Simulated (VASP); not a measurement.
# The Born effective charge of cerium in CeO₂ from the measured LO and TO frequencies

When the cerium and oxygen sublattices of ceria shift against each other, the crystal polarises. The Born effective charge measures how strongly. It sets the lattice part of the static permittivity and the pull of long-wave lattice vibrations on an electron, so it matters to anyone who models dielectric response or charge transport in this oxide. Can it be read from two measured optical frequencies, and does the result agree with a linear-response calculation? The first attempt below contains an error in the inertia of the vibration, which is found and corrected before the charge is worked out.

## From a frequency splitting to a charge

CeO₂ in the cubic fluorite structure has one cerium and two oxygen atoms in its primitive cell. Symmetry leaves one polar optical mode along any chosen direction, in which the cerium sublattice moves rigidly against the oxygen sublattice. Let $w$ be their relative shift and $\mu$ the inertia belonging to it. For small, undamped vibrations,

$$\mu\ddot w=-\mu\omega_T^2w+Z^*eE,\qquad P=\frac{Z^*e\,w}{\Omega}+\varepsilon_0(\varepsilon_\infty-1)E .$$

The electrons are taken to follow the field at once, through a constant $\varepsilon_\infty$. A long transverse wave has no macroscopic field and vibrates at $\omega_T$. A longitudinal wave has $D=\varepsilon_0E+P=0$, hence $E=-Z^*ew/(\varepsilon_0\varepsilon_\infty\Omega)$. This field adds to the restoring force:

$$\omega_L^2-\omega_T^2=\frac{Z^{*2}e^2}{\varepsilon_0\varepsilon_\infty\mu\Omega}.$$

The same equations in a static field give

$$\varepsilon(0)-\varepsilon_\infty=\frac{Z^{*2}e^2}{\varepsilon_0\mu\Omega\omega_T^2},$$

and the two results combine to the Lyddane-Sachs-Teller relation, $\omega_L^2/\omega_T^2=\varepsilon(0)/\varepsilon_\infty$.

| quantity | symbol | value | unit | origin |
| --- | --- | --- | --- | --- |
| volume of the primitive cell | $\Omega$ | 39.321 | Å³ | computed [1] |
| mass of all Ce atoms in the cell (positive Born charge, the cations below) | $M_+$ | 140.12 | u | tabulated atomic mass (natural abundance) |
| mass of all O atoms in the cell (negative Born charge) | $M_-$ | 31.998 | u | tabulated atomic mass (natural abundance) |
| electronic dielectric constant along this axis | $\varepsilon_\infty$ | 7.822 | – | computed [1] |
| cations in the cell | $n_+$ | 1 | – | from the cell |
| longitudinal frequency, LO at Gamma | $\omega_L$ | 595.10 | cm⁻¹ | measured [2] |
| transverse frequency, TO at Gamma | $\omega_T$ | 271.90 | cm⁻¹ | measured [2] |
| computed cubic lattice constant | $a$ | 5.3980 | Å | computed [1] |

[1] Computed: VASP 6.6.1, plane waves and PAW, Kohn-Sham DFT, PBEsol.

[2] Measured: "Atomistic and experimental study on thermal conductivity of bulk and porous cerium dioxide" (2019, PubMed Central 6474893).

Constants: $e$ = 1.6022×10⁻¹⁹ C; $u$ = 1.6605×10⁻²⁷ kg; $e^2/4\pi\varepsilon_0$ = 14.4 eV Å; $c$ = 2.9979×10⁸ m/s.

The frequencies are measured; the volume and $\varepsilon_\infty$ are computed. The starting structures of one or more of the runs came from the Crystallography Open Database.

The runs behind the computed values (settings):

| task | program | k mesh | cutoff | occupations | volume an atom (Å³) | gap on the mesh (eV) |
| --- | --- | --- | --- | --- | --- | --- |
| elastic | VASP | 8×8×8 | 800 eV | gaussian 0.03 eV | 13.107 | 1.97 |
| phonons | VASP | 14×14×14 | 560 eV | gaussian 0.03 eV | 13.107 | 1.97 |

## The inertia, first attempt

Cerium is more than four times as heavy as the two oxygen atoms together. It seems reasonable to let it stand still and give the vibration the mass of the oxygen sublattice:

$$\mu=M_-=31.998\ \text{u}\approx 32.00\ \text{u}.$$

A limiting case tests this choice. Suppose both sublattices had the same mass $M$. Each would then move by $w/2$, in opposite directions, and the force on either would be $M\ddot w/2$. The inertia belonging to $w$ must therefore be $M/2$, but the rule just used gives $M$.

## The fault and its repair

The fault lies in holding the cerium still. The internal forces on the sublattices are equal and opposite, so both move and the centre of mass stays at rest. With a force $F$ on the cerium and $-F$ on the oxygen,

$$\ddot w=\frac{F}{M_+}+\frac{F}{M_-},\qquad \mu=\frac{F}{\ddot w}=\frac{M_+M_-}{M_++M_-}.$$

This gives $M/2$ for equal masses, as it must. For ceria,

$$\mu=\frac{140.12\times31.998}{140.12+31.998}\ \text{u}=26.05\ \text{u}.$$

Since the charge goes as $\sqrt\mu$, the first value would have made it about a tenth too large.

## The charge

The frequencies are given as wavenumbers, so the constants and unit conversions are gathered in one factor:

$$K=\frac{e^2}{\varepsilon_0\,\text{u}\,\text{Å}^3(2\pi c)^2}.$$

Here $e^2/\varepsilon_0=4\pi\times14.4$ eV Å. The elementary charge converts eV to J, $10^{-20}$ converts Å² to m², and the factor 100 converts m⁻¹ to cm⁻¹:

$$K=\frac{4\pi\times14.4\times1.6022\times10^{-19}}{1.6605\times10^{-27}\times10^{-20}\times(2\pi\times2.9979\times10^{8}\times100)^2}=4.9210\times10^{7}\ \text{cm}^{-2}\,\text{Å}^3\,\text{u}/e^2 .$$

The splitting of the squares is

$$\omega_L^2-\omega_T^2=(595.10^2-271.90^2)\ \text{cm}^{-2}=2.802\times10^{5}\ \text{cm}^{-2}.$$

With one cation in the cell,

$$Z^*=\sqrt{\frac{(\omega_L^2-\omega_T^2)\,\varepsilon_\infty\mu\Omega}{K}}
=\sqrt{\frac{2.802\times10^{5}\times7.822\times26.05\times39.321}{4.9210\times10^{7}}}\;e=6.75\ e .$$

The units cm⁻², u and Å³ cancel against those of $K$ and leave $e^2$ under the root.

The longitudinal, or Callen, charge includes the screening by the electrons:

$$Z^*_L=\frac{Z^*}{\varepsilon_\infty}=\frac{6.75}{7.822}\ e=0.863\ e .$$

The static dielectric constant follows from the Lyddane-Sachs-Teller relation:

$$\varepsilon(0)=7.822\left(\frac{595.10}{271.90}\right)^2=37.47 .$$

## Against linear response

| quantity | estimate | reference | unit | estimate less reference |
| --- | --- | --- | --- | --- |
| Born charge a cation, against linear response | 6.75 | 5.76 (a) | e | +0.990 (+17.2 %) |
| computed lattice constant, against measurement (for the size of the functional's volume error) | 5.3980 | 5.395 (b) | Å | +0.0030 (+0.1 %) |

(a) Full calculation, as in [1].

(b) Measured: "Environment-Driven Variability in Absolute Band Edge Positions and Work Functions of Reduced Ceria" (2024, PubMed Central 11191696); 0 K; quoted experiment, extrapolated to 0 K; literature value extrapolated to 0 K, quoted in the paper's theory part.

The two charges do not agree: the deduced one is 0.990 $e$, or 17.2 %, above the linear-response value. That reference is itself a PBEsol calculation, not a measurement.

The volume cannot explain the miss. The computed lattice constant agrees with the measured one to 0.1 %, and the charge varies only as $\sqrt\Omega$. Thermal expansion up to room temperature would change it by less than one per cent, and upwards.

The frequencies are also unlikely to be the cause. An error of one per cent in $\omega_L$ changes the charge by a little over one per cent, so closing the gap would need a longitudinal frequency more than a tenth lower. The transverse frequency matters much less.

The remaining input is $\varepsilon_\infty$. The measured splitting fixes only $Z^{*2}/\varepsilon_\infty$, so an $\varepsilon_\infty$ that is too large gives a charge that is too large. To bring the deduced charge down to the reference, it would have to be lower by rather more than a quarter. That is a large correction, but a plausible one here. Functionals such as PBEsol usually make the gap, here 1.97 eV, too small and the electrons too easy to polarise. This argues that $\varepsilon_\infty$ causes most of the miss, though it does not prove it. An error of a few per cent in the linear-response charge may contribute, but that is conjecture.

The static constant is proportional to $\varepsilon_\infty$ and carries its full relative error, so 37.47 should be read as too high. The method also needs a crystal without mobile carriers, whose plasma oscillations would shift the longitudinal mode.

## What the miss says about ceria

Both charges lie well above cerium's formal charge of +4. As the sublattices move, the mixing of oxygen 2p states with empty cerium 5d and 4f states changes, and electrons flow between the atoms in step with the motion. The bond is thus less purely ionic than the formal charges suggest.

The same empty states affect the electronic screening. If PBEsol places them too close to the filled oxygen states, as its usual underestimate of gaps suggests, the screening comes out too strong even where the volume is good. A lattice constant that is right to 0.1 % is therefore no warrant for the dielectric constant of this oxide. With these frequencies, a measured $\varepsilon_\infty$ would give a more trustworthy charge than the computed one.

Wall times in the study that this comes from, which may hold more runs than are used here (VASP, PBEsol, CeO2, 3 atoms), all on 4 MPI ranks of Intel Xeon 6975P-C (Granite Rapids), shared host:

| run | k-mesh | cutoff | runs | wall time |
| --- | --- | --- | --- | --- |
| cell relaxation | 8×8×8 | 560 eV | 3 | 15 to 47 s each |
| finite displacements and strains | 8×8×8 | 800 eV | 1 | 7.3 min |
| DFPT phonons and dielectric response | 14×14×14 | 560 eV | 1 | 17 min |
